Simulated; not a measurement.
**Germanium under biaxial strain, [001] free**

How do the gap, the valleys and the masses of Germanium change in a film strained to its substrate, grown along [001]? The cell was relaxed beforehand at this level; its volume lies 0.7 % over that of the starting entry.

Calculated with an electronic-structure code; DFT r2SCAN, spin-orbit coupling, plane waves, PAW; PAW set soft_1.

## Step 1: The starting structure

The structure is cubic, space group Fd-3m (No. 227). Conventional cell: a = 5.671 Å, b = 5.671 Å, c = 5.671 Å, α = 90.00°, β = 90.00°, γ = 90.00°. Nearest to Ge lie 4 Ge at 2.46 Å.

## Step 2: Tight relaxation

The runs that follow take small differences, which need a base closer to rest than an ordinary relaxation gives.

Contents of input.yaml:

```yaml
crystal:
  lattice:
    - [0.0, 2.8356555598, 2.8356555598]
    - [2.8356555598, 0.0, 2.8356555598]
    - [2.8356555598, 2.8356555598, 0.0]
  atoms:
    - { symbol: Ge, position: [0.5, 0.5, 0.5] }
    - { symbol: Ge, position: [0.75, 0.75, 0.75] }
kpoints:
  mp_grid: { grid: [8, 8, 8] }
hamiltonian:
  xc: r2scan
  pseudopotentials: { kind: paw_fr, paw: { folder: soft_1 } }
scf:
  occupations: { method: fixed }
output:
  forces: true
  stress: true
  eigenvalues: true
magnetization:
  noncollinear: true
  spin_orbit: true
relax:
  adjacent_minimum: "off"
  f_tol: 0.001
  max_steps: 60
  cell: { stress_tol: 0.01 }
```

Run with:

```
dft run input.yaml --threads 4 --pin off --max-ram 9216MiB --backend cpu --events-out ev --progress --plain --runs-dir out
```

Numbers of over 12 decimals in the logs are rounded to 6 here.

Output:

```text
Engine: dft, x86_64-unknown-linux-gnu
Pseudopotentials: kind: paw_fr
Pseudopotential: Ge, paw, valence charge 14, recommended cutoff 500 eV (meta_gga), soft_1/Ge.paw
Functional definition: r2SCAN
  parameter k0 = 0.174
  parameter k1 = 0.065
  parameter a1 = 4.9479
  exchange = r2scan_x(k0 = k0, k1 = k1, a1 = a1)
  correlation = r2scan_c
[...]
F+E_penalty+E_count = -8600.35676706 eV   max|allowed force component| = 1.156e-18 eV/Å   (the final SCF, on the basis selected at the relaxed cell)
  cell:  # Å, volume = 45.6027 Å³
    - [0.0, 2.8356555598, 2.8356555598]
    - [2.8356555598, 0.0, 2.8356555598]
    - [2.8356555598, 2.8356555598, 0.0]
  atoms:
    - { symbol: Ge, position: [0.500000, 0.500000, 0.500000] }
    - { symbol: Ge, position: [0.75, 0.75, 0.75] }
[key lines of the parts left out:]
SCF converged after 6 iterations
Magnetization: |M| = 0.0000 μB,  M = (+0.0000, +0.0000, +0.0000) μB
Free energy (F): -8600.356767 eV
Fermi energy:    8.346017 eV
P = ⅓ Tr σ = 0.0019 GPa (0.019 kbar)
```

Elapsed: 42 s, on 4 threads of Intel Xeon at 2.50GHz (Skylake/Cascade Lake), shared host; peak memory 0.68 GiB; 70 s of CPU time.

Little changed from the start: no atom moved by 0.005 Å and no cell edge by 0.1 %.

This step gave:

```yaml
free_energy: -8600.3568 eV
pressure: 0.001873 GPa
energy_per_atom: -4300.1784 eV
volume_per_atom: 22.80 Å³/atom
vbm_k: 0, 0, 0
cbm_k: 0, 0, 0
gap_on_the_ground_state_mesh: 0.2814 eV
direct_gap_on_the_ground_state_mesh: 0.2814 eV
```

## Step 3: Cell, strain +0 %

A self-consistent run at this geometry gives its density, potential and energy.

The unstrained member of the series.

Changes to input.yaml since step 2:

```diff
@@ -14,3 +14,3 @@
 scf:
-  occupations: { method: fixed }
+  occupations: { method: gaussian, width: 0.02 }
 output:
@@ -22,6 +22 @@
   spin_orbit: true
-relax:
-  adjacent_minimum: "off"
-  f_tol: 0.001
-  max_steps: 60
-  cell: { stress_tol: 0.01 }
```

Output:

```text
[...]
Crystal: 2 atoms, lattice volume = 45.603 Å³
Basis set: ecut = 500 eV, 1139 PW (Γ), exchange–correlation on 120×120×120 points (64 copies of the dense FFT grid, shifted against one another)
Bands: 36, of which v1, the nominal top of the filled ones, is band 28 counted from 1 (27 counted from 0)
[...]
k-point 0: bands = [... 24 lower, 8.3460, 8.3460, 8.3460, 8.3460, 8.6273, 8.6273, 10.8360, 10.8360, ... 4 higher]
  k-point 1: bands = [... 24 lower, 7.8090, 7.8090, 7.9951, 7.9951, 9.5470, 9.5470, 11.3729, 11.3729, ... 4 higher]
  k-point 2: bands = [... 24 lower, 7.2375, 7.2375, 7.4202, 7.4202, 9.1835, 9.1835, 12.0461, 12.0461, ... 4 higher]
  k-point 28: bands = [... 24 lower, 4.1961, 4.1961, 4.2702, 4.2702, 12.8524, 12.8524, 12.9853, 12.9853, ... 4 higher]
[key lines of the parts left out:]
SCF converged after 6 iterations
Magnetization: |M| = 0.0000 μB,  M = (+0.0000, +0.0000, +0.0000) μB
Free energy (F): -8600.356767 eV
Fermi energy:    8.487133 eV
P = ⅓ Tr σ = 0.0018 GPa (0.018 kbar)
```

The job ended after 24 s (4 threads; peak memory 0.64 GiB; 31 s of CPU time).

The pressure is 0.00 GPa.

The run ends at a pressure of 0.00 GPa.

## Step 4: Band edges, strain +0 %

Central differences along 13 directions give the curvature at each extremum. Two step lengths are used, which the caption names.

input.yaml, the sections that differ from step 3:

```yaml
scf:
  occupations: { method: gaussian, width: 0.01 }
  n_extra_bands: 16
output:
  eigenvalues: true
  eigenstates:
    kpoints:
      - [0.0, 0.0, 0.0]
      - [0.0, 0.003610469, 0.003610469]
      - [0.003610469, 0.0, 0.003610469]
      - [0.003610469, 0.003610469, 0.0]
      - [0.002552987, 0.002552987, 0.005105974]
      - [-0.002552987, 0.002552987, 0.0]
      - [0.002552987, 0.005105974, 0.002552987]
      - [-0.002552987, 0.0, 0.002552987]
      [... 204 more points cut here ...]
checkpoint:
  read: start.run
  write: ck
  compress: false
  write_wavefunctions: false
  write_every: 100000
# crystal, kpoints, hamiltonian, magnetization: as in step 3
```

Output:

```text
[...]
Crystal: 2 atoms, lattice volume = 45.603 Å³
Basis set: ecut = 500 eV, 1139 PW (Γ), exchange–correlation on 120×120×120 points (64 copies of the dense FFT grid, shifted against one another)
Bands: 44, of which v1, the nominal top of the filled ones, is band 28 counted from 1 (27 counted from 0)
Symmetry: 48 space group operations + 48 with time reversal
[...]
k-point 0: bands = [... 24 lower, 8.3460, 8.3460, 8.3460, 8.3460, 8.6274, 8.6274, 10.8360, 10.8360, ... 12 higher]
  k-point 1: bands = [... 24 lower, 7.8090, 7.8090, 7.9951, 7.9951, 9.5471, 9.5471, 11.3729, 11.3729, ... 12 higher]
  k-point 2: bands = [... 24 lower, 7.2375, 7.2375, 7.4202, 7.4202, 9.1835, 9.1835, 12.0461, 12.0461, ... 12 higher]
  k-point 28: bands = [... 24 lower, 4.1961, 4.1961, 4.2702, 4.2702, 12.8525, 12.8525, 12.9854, 12.9854, ... 12 higher]
[key lines of the parts left out:]
SCF converged after 2 iterations
Magnetization: |M| = 0.0000 μB,  M = (+0.0000, +0.0000, +0.0000) μB
Free energy (F): -8600.356767 eV
Fermi energy:    8.486799 eV
```

Run time: 71 s. Hardware: 4 threads; peak memory 0.87 GiB; 3.1 min of CPU time.

Principal masses from central differences at 0.008 and 0.03 1/Å; none where several bands meet, where no mass tensor could be fitted or where the gap at the point is too small for a parabola. Band extrema:

| band | point | k1 | k2 | k3 | valleys in the zone | degeneracy | E - E_VBM (eV) | direct gap there (eV) | m1 (m_e) | m2 (m_e) | m3 (m_e) | DOS mass of one valley (m_e) | conductivity mass (m_e) | non-parabolicity (1/eV) |
| --- | --- | --- | --- | --- | --- | --- | --- | --- | --- | --- | --- | --- | --- | --- |
| conduction | Γ | 0 | 0 | 0 | 1 | 2 | 0.2814 | 0.2814 | 0.0162 | 0.0162 | 0.0162 | 0.0162 | 0.0162 | 3 |
| conduction | L | 0 | 0 | -0.5 | 4 | 2 | 0.3479 | 1.824 | 0.0793 | 0.0793 | 1.66 | 0.218 | 0.116 | 0.5 |
| conduction | Γ-X | 0 | 0.4017 | 0.4017 | 6 | 2 | 0.6955 | 3.809 | 0.185 | 0.185 | 0.907 | 0.315 | 0.252 | - |
| valence | Γ | 0 | 0 | 0 | 1 | 4 | 0 | 0.2814 | - | - | - | - | - | - |

The gap is 0.281 eV.

## Step 5: Cell, strain -0.5 %

The strain in the plane is imposed. The free axis is adjusted in a few runs until its stress vanishes, with the ions relaxed where symmetry leaves them free; the last run is shown.

The cell differs from the one that the last finished run ended in (c 4.010 → 3.990 Å, γ 60.0 → 59.7°; other edges change by under 0.2 %).

input.yaml, the sections that differ from step 4:

```yaml
crystal:
  lattice:
    - [0.0, 2.821477282, 2.8453310995]
    - [2.821477282, 0.0, 2.8453310995]
    - [2.821477282, 2.821477282, 0.0]
  atoms:
    - { symbol: Ge, position: [0.5, 0.5, 0.5] }
    - { symbol: Ge, position: [0.75, 0.75, 0.75] }
scf:
  occupations: { method: gaussian, width: 0.02 }
output:
  forces: true
  stress: true
  eigenvalues: true
# kpoints, hamiltonian, magnetization: as in step 4
# checkpoint: removed
```

Output:

```text
[...]
Crystal: 2 atoms, lattice volume = 45.302 Å³
Basis set: ecut = 500 eV, 1155 PW (Γ), exchange–correlation on 120×120×120 points (64 copies of the dense FFT grid, shifted against one another)
Bands: 36, of which v1, the nominal top of the filled ones, is band 28 counted from 1 (27 counted from 0)
[...]
k-point 0: bands = [... 24 lower, 8.4151, 8.4151, 8.4574, 8.4574, 8.7789, 8.7789, 10.9246, 10.9246, ... 4 higher]
  k-point 1: bands = [... 24 lower, 7.8903, 7.8903, 8.0837, 8.0837, 9.6679, 9.6679, 11.4657, 11.4657, ... 4 higher]
  k-point 2: bands = [... 24 lower, 7.3126, 7.3126, 7.5066, 7.5066, 9.2952, 9.2952, 12.1426, 12.1426, ... 4 higher]
  k-point 58: bands = [... 24 lower, 5.1576, 5.1576, 5.1576, 5.1576, 9.3743, 9.3743, 9.3743, 9.3743, ... 4 higher]
[key lines of the parts left out:]
SCF converged after 6 iterations
Magnetization: |M| = 0.0000 μB,  M = (+0.0000, +0.0000, +0.0000) μB
Free energy (F): -8600.355745 eV
Fermi energy:    8.618155 eV
P = ⅓ Tr σ = 0.4859 GPa (4.859 kbar)
```

It took 31 s on 4 threads; peak memory 0.7 GiB.

With a free strain of +0.34 %, built into this cell, the stress on the free axis is gone.

## Step 6: Band edges, strain -0.5 %

input.yaml, the sections that differ from step 5:

```yaml
scf:
  occupations: { method: gaussian, width: 0.01 }
  n_extra_bands: 16
output:
  eigenvalues: true
  eigenstates:
    kpoints:
      - [0.0, 0.0, 0.0]
      - [0.0, 0.003592416, 0.003592416]
      - [0.003592416, 0.0, 0.003592416]
      - [0.003622788, 0.003622788, 0.0]
      - [0.002540222, 0.002540222, 0.005080444]
      - [-0.002540222, 0.002540222, 0.0]
      - [0.002561698, 0.00510192, 0.002540222]
      - [-0.002561698, -2.1476e-05, 0.002540222]
      [... 257 more points cut here ...]
checkpoint:
  read: start.run
  write: ck
  compress: false
  write_wavefunctions: false
  write_every: 100000
# crystal, kpoints, hamiltonian, magnetization: as in step 5
```

Output:

```text
[...]
Crystal: 2 atoms, lattice volume = 45.302 Å³
Basis set: ecut = 500 eV, 1155 PW (Γ), exchange–correlation on 120×120×120 points (64 copies of the dense FFT grid, shifted against one another)
Bands: 44, of which v1, the nominal top of the filled ones, is band 28 counted from 1 (27 counted from 0)
Symmetry: 16 space group operations + 16 with time reversal
[...]
k-point 0: bands = [... 24 lower, 8.4151, 8.4151, 8.4575, 8.4575, 8.7790, 8.7790, 10.9246, 10.9246, ... 12 higher]
  k-point 1: bands = [... 24 lower, 7.8903, 7.8903, 8.0837, 8.0837, 9.6680, 9.6680, 11.4658, 11.4658, ... 12 higher]
  k-point 2: bands = [... 24 lower, 7.3126, 7.3126, 7.5066, 7.5066, 9.2953, 9.2953, 12.1427, 12.1427, ... 12 higher]
  k-point 58: bands = [... 24 lower, 5.1577, 5.1577, 5.1577, 5.1577, 9.3743, 9.3743, 9.3743, 9.3743, ... 12 higher]
[key lines of the parts left out:]
SCF converged after 3 iterations
Magnetization: |M| = 0.0000 μB,  M = (+0.0000, +0.0000, +0.0000) μB
Free energy (F): -8600.355745 eV
Fermi energy:    8.618208 eV
```

Elapsed: 92 s, on 4 threads; peak memory 0.97 GiB.

Principal masses from central differences at 0.008 and 0.03 1/Å; none where several bands meet, where no mass tensor could be fitted or where the gap at the point is too small for a parabola; none for the valence maximum, since another band lies close below it and the curvature changes within a few kT or between the two step lengths. Band extrema:

| band | point | k1 | k2 | k3 | valleys in the zone | degeneracy | E - E_VBM (eV) | direct gap there (eV) | m1 (m_e) | m2 (m_e) | m3 (m_e) | DOS mass of one valley (m_e) | conductivity mass (m_e) | non-parabolicity (1/eV) |
| --- | --- | --- | --- | --- | --- | --- | --- | --- | --- | --- | --- | --- | --- | --- |
| conduction | Γ | 0 | 0 | 0 | 1 | 2 | 0.3215 | 0.3215 | 0.0182 | 0.0182 | 0.0208 | 0.019 | 0.019 | 2.6 |
| conduction | L | 0 | 0.5 | 0 | 4 | 2 | 0.3452 | 1.847 | 0.0792 | 0.0806 | 1.66 | 0.22 | 0.117 | 0.51 |
| conduction | Γ-X | 0 | 0.4021 | 0.4021 | 4 | 2 | 0.6357 | 3.815 | 0.185 | 0.186 | 0.909 | 0.315 | 0.252 | - |
| conduction | Γ-X | 0.4033 | 0.4033 | 0 | 2 | 2 | 0.72 | 3.846 | 0.185 | 0.185 | 0.913 | 0.314 | 0.251 | - |
| valence | Γ | 0 | 0 | 0 | 1 | 2 | 0 | 0.3215 | - | - | - | - | - | - |

The gap is 0.322 eV, +40 meV against the first member of the series.

## Step 7: Cell, strain +0.5 %

The cell differs from the one that the last finished run ended in (c 3.990 → 4.030 Å, α 60.1 → 59.9°, β 60.1 → 59.9°, γ 59.7 → 60.3°; other edges change by under 0.2 %).

input.yaml, the sections that differ from step 6:

```yaml
crystal:
  lattice:
    - [0.0, 2.8498338376, 2.8259800201]
    - [2.8498338376, 0.0, 2.8259800201]
    - [2.8498338376, 2.8498338376, 0.0]
  atoms:
    - { symbol: Ge, position: [0.5, 0.5, 0.5] }
    - { symbol: Ge, position: [0.75, 0.75, 0.75] }
scf:
  occupations: { method: gaussian, width: 0.02 }
output:
  forces: true
  stress: true
  eigenvalues: true
# kpoints, hamiltonian, magnetization: as in step 6
# checkpoint: removed
```

Output:

```text
[...]
Crystal: 2 atoms, lattice volume = 45.903 Å³
Basis set: ecut = 500 eV, 1195 PW (Γ), exchange–correlation on 120×120×120 points (64 copies of the dense FFT grid, shifted against one another)
Bands: 36, of which v1, the nominal top of the filled ones, is band 28 counted from 1 (27 counted from 0)
[...]
k-point 0: bands = [... 24 lower, 8.2367, 8.2367, 8.2850, 8.2850, 8.4767, 8.4767, 10.7451, 10.7451, ... 4 higher]
  k-point 1: bands = [... 24 lower, 7.7227, 7.7227, 7.9148, 7.9148, 9.4274, 9.4274, 11.2786, 11.2786, ... 4 higher]
  k-point 2: bands = [... 24 lower, 7.1536, 7.1536, 7.3459, 7.3459, 9.0720, 9.0720, 11.9510, 11.9510, ... 4 higher]
  k-point 58: bands = [... 24 lower, 4.9505, 4.9505, 4.9505, 4.9505, 9.1194, 9.1194, 9.1194, 9.1194, ... 4 higher]
[key lines of the parts left out:]
SCF converged after 6 iterations
Magnetization: |M| = 0.0000 μB,  M = (+0.0000, +0.0000, +0.0000) μB
Free energy (F): -8600.355782 eV
Fermi energy:    8.380866 eV
P = ⅓ Tr σ = -0.4639 GPa (-4.639 kbar)
```

It took 29 s on 4 threads; peak memory 0.71 GiB.

With a free strain of -0.34 %, built into this cell, the stress on the free axis is gone.

## Step 8: Band edges, strain +0.5 %

input.yaml, the sections that differ from step 7:

```yaml
scf:
  occupations: { method: gaussian, width: 0.01 }
  n_extra_bands: 16
output:
  eigenvalues: true
  eigenstates:
    kpoints:
      - [0.0, 0.0, 0.0]
      - [0.0, 0.003628521, 0.003628521]
      - [0.003628521, 0.0, 0.003628521]
      - [0.00359815, 0.00359815, 0.0]
      - [0.002565752, 0.002565752, 0.005131504]
      - [-0.002565752, 0.002565752, 0.0]
      - [0.002544276, 0.005110028, 0.002565752]
      - [-0.002544276, 2.1476e-05, 0.002565752]
      [... 257 more points cut here ...]
checkpoint:
  read: start.run
  write: ck
  compress: false
  write_wavefunctions: false
  write_every: 100000
# crystal, kpoints, hamiltonian, magnetization: as in step 7
```

Output:

```text
[...]
Crystal: 2 atoms, lattice volume = 45.903 Å³
Basis set: ecut = 500 eV, 1195 PW (Γ), exchange–correlation on 120×120×120 points (64 copies of the dense FFT grid, shifted against one another)
Bands: 44, of which v1, the nominal top of the filled ones, is band 28 counted from 1 (27 counted from 0)
Symmetry: 16 space group operations + 16 with time reversal
[...]
k-point 0: bands = [... 24 lower, 8.2367, 8.2367, 8.2850, 8.2850, 8.4767, 8.4767, 10.7451, 10.7451, ... 12 higher]
  k-point 1: bands = [... 24 lower, 7.7227, 7.7227, 7.9148, 7.9148, 9.4274, 9.4274, 11.2786, 11.2786, ... 12 higher]
  k-point 2: bands = [... 24 lower, 7.1536, 7.1536, 7.3459, 7.3459, 9.0720, 9.0720, 11.9510, 11.9510, ... 12 higher]
  k-point 58: bands = [... 24 lower, 4.9505, 4.9505, 4.9505, 4.9505, 9.1195, 9.1195, 9.1195, 9.1195, ... 12 higher]
[key lines of the parts left out:]
SCF converged after 2 iterations
Magnetization: |M| = 0.0000 μB,  M = (+0.0000, +0.0000, +0.0000) μB
Free energy (F): -8600.355782 eV
Fermi energy:    8.380888 eV
```

It took 84 s on 4 threads; peak memory 0.98 GiB.

Principal masses from central differences at 0.008 and 0.03 1/Å; none where several bands meet, where no mass tensor could be fitted or where the gap at the point is too small for a parabola; none for the valence maximum, since another band lies close below it and the curvature changes within a few kT or between the two step lengths. Band extrema:

| band | point | k1 | k2 | k3 | valleys in the zone | degeneracy | E - E_VBM (eV) | direct gap there (eV) | m1 (m_e) | m2 (m_e) | m3 (m_e) | DOS mass of one valley (m_e) | conductivity mass (m_e) | non-parabolicity (1/eV) |
| --- | --- | --- | --- | --- | --- | --- | --- | --- | --- | --- | --- | --- | --- | --- |
| conduction | Γ | 0 | 0 | 0 | 1 | 2 | 0.1917 | 0.1917 | 0.0116 | 0.0141 | 0.0141 | 0.0132 | 0.0131 | 3.7 |
| conduction | L | 0 | 0.5 | 0 | 4 | 2 | 0.2991 | 1.782 | 0.078 | 0.0792 | 1.65 | 0.217 | 0.115 | 0.51 |
| conduction | Γ-X | 0 | 0.4027 | 0.4027 | 4 | 2 | 0.7062 | 3.805 | 0.185 | 0.186 | 0.911 | 0.316 | 0.253 | - |
| conduction | Γ-X | 0.4014 | 0.4014 | 0 | 2 | 2 | 0.6228 | 3.776 | 0.186 | 0.186 | 0.9 | 0.315 | 0.253 | - |
| valence | Γ | 0 | 0 | 0 | 1 | 2 | 0 | 0.1917 | - | - | - | - | - | - |

The gap is 0.192 eV, -90 meV against the first member of the series.

## Step 9: Cell, strain -1 %

The cell differs from the one that the last finished run ended in (a 4.013 → 4.004 Å, b 4.013 → 4.004 Å, c 4.030 → 3.970 Å, α 59.9 → 60.3°, β 59.9 → 60.3°, γ 60.3 → 59.4°).

input.yaml, the sections that differ from step 8:

```yaml
crystal:
  lattice:
    - [0.0, 2.8072990042, 2.8550066393]
    - [2.8072990042, 0.0, 2.8550066393]
    - [2.8072990042, 2.8072990042, 0.0]
  atoms:
    - { symbol: Ge, position: [0.5, 0.5, 0.5] }
    - { symbol: Ge, position: [0.75, 0.75, 0.75] }
scf:
  occupations: { method: gaussian, width: 0.02 }
output:
  forces: true
  stress: true
  eigenvalues: true
# kpoints, hamiltonian, magnetization: as in step 8
# checkpoint: removed
```

Output:

```text
[...]
Crystal: 2 atoms, lattice volume = 45.000 Å³
Basis set: ecut = 500 eV, 1163 PW (Γ), exchange–correlation on 120×120×120 points (64 copies of the dense FFT grid, shifted against one another)
Bands: 36, of which v1, the nominal top of the filled ones, is band 28 counted from 1 (27 counted from 0)
[...]
k-point 0: bands = [... 24 lower, 8.4943, 8.4943, 8.5712, 8.5712, 8.9314, 8.9314, 11.0120, 11.0120, ... 4 higher]
  k-point 1: bands = [... 24 lower, 7.9669, 7.9669, 8.1805, 8.1805, 9.7900, 9.7900, 11.5580, 11.5580, ... 4 higher]
  k-point 2: bands = [... 24 lower, 7.3797, 7.3797, 7.6041, 7.6041, 9.4070, 9.4070, 12.2407, 12.2407, ... 4 higher]
  k-point 58: bands = [... 24 lower, 5.2647, 5.2647, 5.2647, 5.2647, 9.5056, 9.5056, 9.5056, 9.5056, ... 4 higher]
[key lines of the parts left out:]
SCF converged after 6 iterations
Magnetization: |M| = 0.0000 μB,  M = (+0.0000, +0.0000, +0.0000) μB
Free energy (F): -8600.352640 eV
Fermi energy:    8.739845 eV
P = ⅓ Tr σ = 0.9889 GPa (9.889 kbar)
```

Wall time 31 s (4 threads); peak memory 0.7 GiB.

With a free strain of +0.68 %, built into this cell, the stress on the free axis is gone.

(Continued in part 2 of 3.)

[Launcher and loader lines and one remark on files are left out of these logs.]

[Logs are printed without paths, hosts, clocks, repeated set-up lines and the standing remarks that a program may print on its own settings, such as how far it seeks lower states.]

[Hosts, paths, dates, database ids (printed as entryN), source tags and the programs' standing remarks are cut or masked in the printed files.]
